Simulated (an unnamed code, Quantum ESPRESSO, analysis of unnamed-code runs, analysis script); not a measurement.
# AlP (F-43m):O_P-Y_Al, transition levels from a 54-atom cell (Quantum ESPRESSO)

At which Fermi levels does O_P-Y_Al in AlP (F-43m) change its charge? Model: a cell of 54 host atoms with 1 P and 1 Al taken out and 1 O and 1 Y put in.

Calculated with Quantum ESPRESSO 7.5; Quantum ESPRESSO plane-wave DFT, PBEsol, GBRV 1.5 PBEsol potentials.

**1. Starting point**

The cell holds 54 atoms: 26 Al, 26 P, 1 O and 1 Y. Cell: a = 11.598 Å, b = 11.598 Å, c = 11.598 Å, α = 60.0°, β = 60.0°, γ = 60.0°. It derives from AlP (space group F-43m). Nearest the centre at fractional (0.375, 0.375, 0.542): Y29 at 1.18 Å, O28 at 1.18 Å, P30 at 2.98 Å, P12 at 2.98 Å, P24 at 2.98 Å, Al33 at 2.98 Å, Al45 at 2.98 Å, Al27 at 2.98 Å.

Coordinates:

```xyz
54
Lattice="0.0000 8.2014 8.2014 8.2014 0.0000 8.2014 8.2014 8.2014 0.0000" Properties=species:S:1:pos:R:3 pbc="T T T"
Al    0.0000    0.0000    0.0000
P     1.3669    1.3669    1.3669
Al    2.7338    2.7338    0.0000
P     4.1007    4.1007    1.3669
Al    5.4676    5.4676    0.0000
P     6.8345    6.8345    1.3669
Al    2.7338    0.0000    2.7338
P     4.1007    1.3669    4.1007
Al    5.4676    2.7338    2.7338
P     6.8345    4.1007    4.1007
Al    8.2014    5.4676    2.7338
P     9.5683    6.8345    4.1007
Al    5.4676    0.0000    5.4676
P     6.8345    1.3669    6.8345
Al    8.2014    2.7338    5.4676
P     9.5683    4.1007    6.8345
Al   10.9352    5.4676    5.4676
P    12.3020    6.8345    6.8345
Al    0.0000    2.7338    2.7338
P     1.3669    4.1007    4.1007
Al    2.7338    5.4676    2.7338
P     4.1007    6.8345    4.1007
Al    5.4676    8.2014    2.7338
P     6.8345    9.5683    4.1007
Al    2.7338    2.7338    5.4676
P     4.1007    4.1007    6.8345
Al    5.4676    5.4676    5.4676
O     6.8345    6.8345    6.8345
Y     8.2014    8.2014    5.4676
P     9.5683    9.5683    6.8345
Al    5.4676    2.7338    8.2014
P     6.8345    4.1007    9.5683
Al    8.2014    5.4676    8.2014
P     9.5683    6.8345    9.5683
Al   10.9352    8.2014    8.2014
P    12.3020    9.5683    9.5683
Al    0.0000    5.4676    5.4676
P     1.3669    6.8345    6.8345
Al    2.7338    8.2014    5.4676
P     4.1007    9.5683    6.8345
Al    5.4676   10.9352    5.4676
P     6.8345   12.3020    6.8345
Al    2.7338    5.4676    8.2014
P     4.1007    6.8345    9.5683
Al    5.4676    8.2014    8.2014
P     6.8345    9.5683    9.5683
Al    8.2014   10.9352    8.2014
P     9.5683   12.3020    9.5683
Al    5.4676    5.4676   10.9352
P     6.8345    6.8345   12.3020
Al    8.2014    8.2014   10.9352
P     9.5683    9.5683   12.3020
Al   10.9352   10.9352   10.9352
P    12.3020   12.3020   12.3020
```

The host's dielectric constants go in as inputs: 8.58 for the electrons alone, 10.80 with the ions, from a response run on this crystal (DFPT, PBEsol, ph.x of Quantum ESPRESSO) at that run's own cell.

The cell's shortest repeat is 11.6 Å.

**2. Quantum ESPRESSO: the charge states**

Each charge needs its own total energy at its own relaxed structure. Quantum ESPRESSO starts from the structures that the unnamed code relaxed in the same cell. A uniform background keeps charged cells neutral.

Method: Quantum ESPRESSO plane-wave DFT, PBEsol, GBRV 1.5 PBEsol potentials. One state in full; the table below says how the others differ.

Contents of pw.in:

```
&CONTROL
  calculation = 'relax'
  prefix = 'pwscf'
  outdir = './tmp'
  pseudo_dir = './pseudo'
  tprnfor = .true.
  disk_io = 'low'
  nstep = 70
  forc_conv_thr = 0.00078
  etot_conv_thr = 0.0001
/
&SYSTEM
  ibrav = 0
  nat = 54
  ntyp = 4
  ecutwfc = 40
  ecutrho = 324
  nbnd = 117
  occupations = 'fixed'
  tot_charge = -1
  nosym = .true.
/
&ELECTRONS
  conv_thr = 5d-08
  electron_maxstep = 100
  mixing_beta = 0.5
/
&IONS
  ion_dynamics = 'bfgs'
/
ATOMIC_SPECIES
Al    26.9815 al_pbesol_v1.uspp.F.UPF
P     30.9738 p_pbesol_v1.5.uspp.F.UPF
O     15.9990 o_pbesol_v1.2.uspp.F.UPF
Y     88.9058 y_pbesol_v1.4.uspp.F.UPF
CELL_PARAMETERS angstrom
   0.0000000000    8.2013632410    8.2013632410
   8.2013632410    0.0000000000    8.2013632410
   8.2013632410    8.2013632410    0.0000000000
ATOMIC_POSITIONS crystal
Al    -0.0008016964    0.0015400589    0.0020752333
P      0.0809002003    0.0869039514    0.0852725198
[... 7 atom lines left out ...]
P      0.0999765407    0.4150541148    0.4141803028
Al     0.0016391342    0.3362931324    0.6649461545
P      0.0760967346    0.4231648349    0.7512404246
[... 11 atom lines left out ...]
P      0.4137600176    0.0824311344    0.7589718855
[... 2 atom lines left out ...]
Al     0.3582532939    0.3255114815    0.3262185933
O      0.4677176882    0.3382501411    0.3862791052
Y      0.3551168531    0.3593894806    0.5950427365
P      0.4165114752    0.4208932179    0.7513585789
[... 2 atom lines left out ...]
Al     0.3316246010    0.6556575470    0.3521724420
[... 11 atom lines left out ...]
Al     0.6497682011    0.3279980866    0.3279492492
P      0.7394509881    0.4141377053    0.4125687658
Al     0.6633182621    0.3364300637    0.6636041243
[... 6 atom lines left out ...]
P      0.7461310166    0.7512389195    0.7539439978
K_POINTS crystal
1
0.25 0.25 0.25 1.0
```

Contents of pp_potential.in:

```
&INPUTPP
  prefix = 'pwscf'
  outdir = './tmp'
  filplot = 'potential.dat'
  plot_num = 11
/
&PLOT
  nfile = 1
  filepp(1) = 'potential.dat'
  iflag = 3
  output_format = 6
  fileout = 'potential.cube'
/
```

On the command line:

```bash
$ OMP_NUM_THREADS=1 mpirun -n 4 pw.x -in pw.in > pw.out
$ OMP_NUM_THREADS=1 mpirun -n 4 pp.x -in pp_potential.in > pp_potential.out
```

Output:

```text
[shortened: banners, details of potentials and solvers, and blank lines are left out]
     bravais-lattice index     =            0
     lattice parameter (alat)  =      21.9179  a.u.
     unit-cell volume          =    7445.3435 (a.u.)^3
     number of atoms/cell      =           54
     number of atomic types    =            4
     number of electrons       =       226.00
     number of Kohn-Sham states=          117
     kinetic-energy cutoff     =      40.0000  Ry
     charge density cutoff     =     324.0000  Ry
     scf convergence threshold =      5.0E-08
     mixing beta               =       0.5000
     number of iterations used =            8  plain     mixing
     energy convergence thresh.=      1.0E-04
     force convergence thresh. =      7.8E-04
     Exchange-correlation= SLA  PW   PSX  PSC
                           (   1   4  10   8   0   0   0)
     nstep                     =           70
     crystal axes: (cart. coord. in units of alat)
               a(1) = (   0.000000   0.707107   0.707107 )
               a(2) = (   0.707107   0.000000   0.707107 )
               a(3) = (   0.707107   0.707107   0.000000 )
     PseudoPot. # 1 for Al read from file:
     al_pbesol_v1.uspp.F.UPF
     Pseudo is Ultrasoft + core correction, Zval =  3.0
[...]
PseudoPot. # 2 for P  read from file:
     p_pbesol_v1.5.uspp.F.UPF
     Pseudo is Ultrasoft + core correction, Zval =  5.0
[...]
PseudoPot. # 3 for O  read from file:
     o_pbesol_v1.2.uspp.F.UPF
     Pseudo is Ultrasoft + core correction, Zval =  6.0
[...]
PseudoPot. # 4 for Y  read from file:
     y_pbesol_v1.4.uspp.F.UPF
[...]
convergence has been achieved in  14 iterations
     Forces acting on atoms (cartesian axes, Ry/au):
     atom    1 type  1   force =     0.00000604    0.00000173   -0.00000651
[...]
Total force =     0.002633     Total SCF correction =     0.000319
[...]
number of scf cycles    =   1
     number of bfgs steps    =   0
     energy             new  =    -702.1589610006 Ry
     new trust radius        =       0.0012799032 bohr
[...]
ATOMIC_POSITIONS (crystal)
Al              -0.0008020456        0.0015399881        0.0020756941
[...]
Self-consistent Calculation
     iteration #  1     ecut=    40.00 Ry     beta= 0.50
     total energy              =    -702.15896647 Ry
     estimated scf accuracy    <       0.00000104 Ry
     iteration #  2     ecut=    40.00 Ry     beta= 0.50
     total energy              =    -702.15896667 Ry
     estimated scf accuracy    <       0.00000094 Ry
     iteration #  3     ecut=    40.00 Ry     beta= 0.50
[...]
k = 0.1768 0.1768 0.1768 ( 31782 PWs)   bands (ev):
   -36.5885 -16.9621 -16.7758 -16.6386 -13.2414  -6.3157  -5.7511  -5.4269
[...]
highest occupied, lowest unoccupied level (ev):     5.9581    6.9247
!    total energy              =    -702.15896683 Ry
     estimated scf accuracy    <       0.00000002 Ry
[...]
convergence has been achieved in   3 iterations
     Forces acting on atoms (cartesian axes, Ry/au):
     atom    1 type  1   force =    -0.00000332    0.00001405   -0.00000588
[...]
Total force =     0.001786     Total SCF correction =     0.000202
[...]
bfgs converged in   2 scf cycles and   1 bfgs steps
[...]
End of BFGS Geometry Optimization
     Final energy             =    -702.1589668290 Ry
[...]
ATOMIC_POSITIONS (crystal)
Al              -0.0008020456        0.0015399881        0.0020756941
[...]
JOB DONE.
```

The job ended after 5.1 min (4 MPI ranks of Arm Neoverse N1, shared host; peak memory 3.7 GiB).

The runs, on 4 MPI ranks of Arm Neoverse N1, shared host:

```
charge  moment held (μB)                      k-points  occupations    outcome  force calls  largest force component (eV/Å)     time
    −1           no spin        one point at (¼, ¼, ¼)        fixed  converged            2                           0.015  5.1 min
    −1           no spin  2×2×2 shifted by half a step        fixed  converged            1                            0.19   11 min
    +1           no spin        one point at (¼, ¼, ¼)        fixed  converged            1                           0.019  4.3 min
    +1           no spin  2×2×2 shifted by half a step        fixed  converged            1                            0.19   11 min
    +2                 1        one point at (¼, ¼, ¼)        fixed  converged            1                           0.016  7.2 min
    +2                 1  2×2×2 shifted by half a step        fixed  converged            1                            0.19   19 min
     0                 1        one point at (¼, ¼, ¼)        fixed  converged            2                           0.019  8.7 min
     0                 1  2×2×2 shifted by half a step        fixed  converged            1                            0.13   21 min
```

**3. Corrections and levels**

A charged cell interacts with its periodic copies and the background. The energy of a point charge, screened by the host's static dielectric constant, removes the leading part. The potential at far atoms (Gaussian weight of 0.7 Å), less the host's and less the model's, gives a shift, which enters times the charge.

The host is the defect-free supercell at the same k-points; band edges come from the unit cell, dense mesh. Chemical potentials: Al (fcc), O (O2 molecule), P (black phosphorus) and Y (hcp), in the same program.

Quantum ESPRESSO, by state, in eV:

```
charge  moment (μB)  energy over the host, electrons at the valence top  point-charge term  shift at far sites  its spread  correction
    −1            0                                            -1397.09              0.186               0.154       0.025       0.032
    +1            0                                            -1399.92              0.186               0.085       0.039       0.271
    +2            1                                            -1399.88              0.745               0.006       0.034       0.758
     0            1                                            -1398.54              0.000               0.122       0.013       0.000
```

Potentials at atomic sites for charge −1, some of the atoms:

```
atom  distance from the model charge, at the starting site (Å)  potential less the host's (eV)  point-charge model (eV)
Al33                                                     2.827                           0.938                    0.119
 P24                                                     3.021                           0.386                    0.092
 P10                                                     3.889                           0.141                    0.009
Al11                                                     4.014                           0.097                    0.001
Al23                                                     4.029                           0.129                    0.000
Al17                                                     4.093                           0.170                   -0.004
 P32                                                     4.763                           0.207                   -0.032
  P6                                                     4.858                           0.107                   -0.043
 P44                                                     4.883                           0.039                   -0.036
Al39                                                     4.908                           0.089                   -0.045
Al31                                                     5.552                           0.092                   -0.055
 P20                                                     5.603                           0.097                   -0.056
 Al3                                                     6.172                           0.151                   -0.058
 Al9                                                     6.202                           0.056                   -0.058
 P54                                                     6.211                           0.121                   -0.058
Al37                                                     6.224                           0.063                   -0.075
  P4                                                     6.760                           0.084                   -0.063
Al53                                                     6.799                           0.084                   -0.063
```

Levels between the charges obtained, the lowest state of each, in eV from the valence top:

```
  level  corrected  uncorrected
(+2/+1)     -0.533       -0.047
 (+1/0)      1.116        1.388
 (0/−1)      1.481        1.448
```

Limit set by the element alone; other compounds of these elements are not counted. Chemical potentials from the elements' reference states: Al 0.00 eV, P -1.14 eV, O 0.00 eV, Y 0.00 eV. Formation energy by charge state (Al-rich; gap 1.45 eV):

```
charge  at valence top (eV)  at conduction bottom (eV)  correction included (eV)
    +2                -4.44                      -1.54                      0.76
    +1                -4.97                      -3.52                      0.27
     0                -3.85                      -3.85                      0.00
    −1                -2.37                      -3.82                      0.03
```

(Fermi level (eV), lowest formation energy (eV)): (0.00, -4.97), (0.13, -4.84), (0.26, -4.71), (0.40, -4.58), (0.53, -4.44), (0.66, -4.31), (0.79, -4.18), (0.92, -4.05), (1.05, -3.92), (1.19, -3.85), (1.32, -3.85), (1.45, -3.85)

Limit set by the element alone; other compounds of these elements are not counted. Chemical potentials from the elements' reference states: P 0.00 eV, Al -1.14 eV, O 0.00 eV, Y 0.00 eV. Formation energy by charge state (P-rich; gap 1.45 eV):

```
charge  at valence top (eV)  at conduction bottom (eV)  correction included (eV)
    +2                -4.44                      -1.54                      0.76
    +1                -4.97                      -3.52                      0.27
     0                -3.85                      -3.85                      0.00
    −1                -2.37                      -3.82                      0.03
```

| Fermi level (eV) | lowest formation energy (eV) |
| --- | --- |
| 0.00 | -4.97 |
| 0.13 | -4.84 |
| 0.26 | -4.71 |
| 0.40 | -4.58 |
| 0.53 | -4.44 |
| 0.66 | -4.31 |
| 0.79 | -4.18 |
| 0.92 | -4.05 |
| 1.05 | -3.92 |
| 1.19 | -3.85 |
| 1.32 | -3.85 |
| 1.45 | -3.85 |

**4. What came out**

| Quantity | Value |
| --- | --- |
| gap of the host | 1.45 eV |
| formation energy at charge plus 1, Fermi level at the valence top, the exchanged atoms from their elements | -3.83 eV |
| formation energy at charge 0, Fermi level at the valence top, the exchanged atoms from their elements | -2.71 eV |

With Quantum ESPRESSO, O_P-Y_Al has (+1/0) at 1.12 and (0/−1) at 1.48 (just past the conduction bottom) eV from the valence top, in doubt (see the remarks), in a gap of 1.45 eV (charges −1 to +2 were run). The largest correction, 0.758 eV at charge +2, is 0.745 eV from the point charge and 0.013 eV from the shift. Of the steps between neighbouring charges, (+2/+1) (-0.53 eV) and (0/−1) (1.48 eV) lie outside the gap. Where such a step puts a carrier into a host band, it costs more at these k-points than at the band edge (no band-filling term is applied), and its value means little; where the carrier stays bound, the too small gap or a large relaxation puts the step outside. (+1/0) stands at 1.12 eV corrected and at 1.27 eV with the shift of the neutral cell alone; the second value is within 0.25 eV of a band edge or past it. The correction assumes a bound carrier. (0/−1) lies within 0.15 eV of a band edge, inside the error of the method. At charge +2 the lowest empty level stands within 0.1 eV of the host's valence top or under it, so that hole isn't clearly bound. At the relaxations' single k-point the defect-free supercell missed the unit cell's energy by 0.09 eV an atom, so the energies were taken again on a 2×2×2 mesh, where forces reach 0.19 eV/Å: the structures are not quite minima there. Under Al-rich conditions the lowest formation energy of the charges run is negative for Fermi levels from 0.00 to 1.45 eV. Under P-rich conditions the lowest formation energy of the charges run is negative for Fermi levels from 0.00 to 1.45 eV. The foreign element is taken from its own standard phase; compounds that it forms with the host's elements would lower its chemical potential, for oxides and fluorides by several eV, and raise these energies as much, so the negative values may come from the reference alone. The elemental reference is the O2 molecule, taken at 0 K, with no correction of the binding and no zero-point energy. Limits: PBEsol makes the gap too small and tends to spread out bound carriers; force components of up to 0.19 eV/Å remain in a run at the final settings.

[Logs are printed without paths, hosts, clocks, repeated set-up lines and the standing remarks that a program may print on its own settings, such as how far it seeks lower states.]

[Hosts, paths, dates, database ids (printed as entryN), source tags and the programs' standing remarks are cut or masked in the printed files.]

[Where a table of states has a column of steps, it counts the stored structures, which are thinned; the runs took as many ionic steps or more.]

[For some hosts the program warned that the k-mesh of the response run may be too coarse for force constants and the static dielectric constant; such warnings are not shown here.]
